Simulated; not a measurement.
An input for the program (YHO2 (P2_1/m)):

```yaml
crystal:
  lattice:
    - [4.3011490662, 0.0, 0.0]
    - [0.0, 7.26691558, 0.0]
    - [-1.9421684083, 0.0, 5.6361514865]
  atoms:
    - { symbol: "Y", position: [0.3320154673, 0.375, 0.6882440528] }
    - { symbol: "Y", position: [0.6679845327, 0.125, 0.3117559472] }
    - { symbol: H, position: [0.0202808932, 0.125, 0.9235680256] }
    - { symbol: H, position: [0.9797191068, 0.375, 0.0764319744] }
    - { symbol: O, position: [0.2346033773, 0.125, 0.4507526126] }
    - { symbol: O, position: [0.7653966227, 0.375, 0.5492473874] }
    - { symbol: O, position: [0.2533927695, 0.125, 0.9383966166] }
    - { symbol: O, position: [0.7466072305, 0.375, 0.0616033834] }
    - { symbol: "Y", position: [0.3320154673, 0.875, 0.6882440528] }
    - { symbol: "Y", position: [0.6679845327, 0.625, 0.3117559472] }
    - { symbol: H, position: [0.0202808932, 0.625, 0.9235680256] }
    - { symbol: H, position: [0.9797191068, 0.875, 0.0764319744] }
    - { symbol: O, position: [0.2346033773, 0.625, 0.4507526126] }
    - { symbol: O, position: [0.7653966227, 0.875, 0.5492473874] }
    - { symbol: O, position: [0.2533927695, 0.625, 0.9383966166] }
    - { symbol: O, position: [0.7466072305, 0.875, 0.0616033834] }
kpoints:
  mp_grid: { grid: [4, 2, 2] }
hamiltonian:
  xc: lda
scf:
  occupations: { method: fixed }
gw:
  n_empty_bands: 184
  ecut_chi: 60.0
  qp_bands: [v1, c1]
  qp_kpoints: band_edges
  screening: { model: contour_deformation }
```

```sh
dft run input.yaml --threads 16 --pin off --max-ram 36864MiB --backend cpu --events-out ev --progress --plain --runs-dir out
```

**Question.** Estimate wall time and host memory on 16 threads of Arm Neoverse V2, shared host.

It took 17 s; on shared hardware allow 8.5 s to 34 s. Peak host memory was 2.1 GiB. The sizes that set the cost: 3421 plane waves a state, 12 irreducible k points, 232 bands summed, 181 plane waves in the screening and 7 SCF cycles.

The screening grows as filled bands × empty bands × pairs of k points, times the square of the screening basis for the matrix.

[Paths, hosts, dates, memory and timing lines, banners, echoed tables and standing remarks are left out of the program output.]

[Logs are printed without paths, hosts, clocks, repeated set-up lines and the standing remarks that a program may print on its own settings, such as how far it seeks lower states.]

[Runs of the session that timed out or met a known fault of the program may be left out.]

[Cells called generated may have been cut or substituted from an entry of the Crystallography Open Database or the Materials Project.]

[Hosts, paths, dates, database ids (printed as entryN), source tags and the programs' standing remarks are cut or masked in the printed files.]
